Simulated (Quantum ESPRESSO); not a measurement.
Entries from a set of simulations; values are calculated unless marked as measured.

```json
{"subject": "How GaP (F-43m) screens a charge (Quantum ESPRESSO)", "lattice_ang": [[0.0, 2.7145, 2.7145], [2.7145, 0.0, 2.7145], [2.7145, 2.7145, 0.0]], "atoms": [["Ga", 1.0, 0.0, 1.0], ["P", 0.75, 0.75, 0.75]], "method": "Quantum ESPRESSO plane-wave DFT, PBEsol, GBRV 1.5 PBEsol potentials; DFPT dielectric tensors, Born charges and zone-centre modes of the host (and 1 further level or step)", "program": "Quantum ESPRESSO 7.5", "settings_of_one_run": "pp set GBRV 1.5 PBEsol, k points 8x8x8 Gamma-centred, cutoff 544.228 eV, 16 bands, potential files P: p_pbesol_v1.5.uspp.F.UPF, Ga: ga_pbesol_v1.4.uspp.F.UPF, valence P: 5.0, Ga: 19.0 e, potential kinds P: us, Ga: us, cell from relaxed with Quantum ESPRESSO at this level in an earlier run", "cost": "2 runs, 2 min in all on 4 MPI ranks of Arm Neoverse V1, shared host (the runs of this entry)", "results": {"electronic_dielectric_constant_mean": "11.48", "static_dielectric_constant_mean": "13.56", "lowest_optical_mode": "359 cm⁻¹", "highest_optical_mode_without_the_long_range_field": "359 cm⁻¹"}}
```

[Logs are printed without paths, hosts, clocks, repeated set-up lines and the standing remarks that a program may print on its own settings, such as how far it seeks lower states.]

[Hosts, paths, dates, database ids (printed as entryN), source tags and the programs' standing remarks are cut or masked in the printed files.]
